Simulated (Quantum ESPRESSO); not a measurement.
# SrO: pressure against volume, fitted and tested on a withheld row

The database entry behind the starting cell differs from later determinations by our own check (about 0.5 % short), so it need not match the best structure at ambient conditions.

System: SrO, 1 Sr and 1 O in the cell, space group Fm-3m. From the study “SrO (Fm-3m): from strain to phonon shift”.

Method: DFT PBE, scalar-relativistic, plane waves, GBRV ultrasoft pseudopotentials (Quantum ESPRESSO 7.5). Settings shared by all rows: cutoff 55 Ry, 8×8×8 k-mesh, fixed occupations, SCF threshold 1.00e-12 Ry.

Each row is one run; the cell is scaled evenly and the fractional positions agree within 0.0002.

Computed values, one withheld (times on 4 MPI ranks of Arm Neoverse V1, shared host):

| volume (Å³/atom) | pressure (GPa) | time |
| --- | --- | --- |
| 16.484 | 5.93 | 8.9 s |
| 17.01 | ? | 9.6 s |
| 17.536 | -0.08 | 7.9 s |
| 18.062 | -2.42 | 9.5 s |
| 18.588 | -4.40 | 8.6 s |

Q: What pressure should the row at volume = 17.01 Å³/atom hold? Fit a suitable law to the other rows.

**Law.** The bulk modulus is B = −dP/d ln V, and it changes with volume, so the pressure is fitted as a parabola in u = ln(V/17.536). In symbols, P = c0 + c1 u + c2 u², with pressure in GPa.

**Fit.** Least squares on 4 rows gives c0 = -0.074035, c1 = -85.2735 and c2 = 190.103.

| volume (Å³/atom) | u | computed | fit | computed − fit |
| --- | --- | --- | --- | --- |
| 16.484 | -0.061866 | 5.93 | 5.929 | 0.001 |
| 17.536 | 0 | -0.08 | -0.074 | -0.006 |
| 18.062 | 0.029554 | -2.42 | -2.428 | 0.008 |
| 18.588 | 0.05826 | -4.40 | -4.397 | -0.003 |

At V = 17.536, where u = 0, the slope gives B = −dP/d ln V = 85.3 GPa. The fit crosses zero pressure at u = -8.7e-4, V = 17.52 Å³/atom.

**Prediction.** At volume = 17.01 Å³/atom, u = -0.030455, so the law predicts 2.699 GPa. The computed value is 2.68 GPa, 0.019 below the prediction (0.7 % of it). The row lies between fitted rows, so this is an interpolation.

[Hosts, paths, dates, database ids (printed as entryN), source tags and the programs' standing remarks are cut or masked in the printed files.]
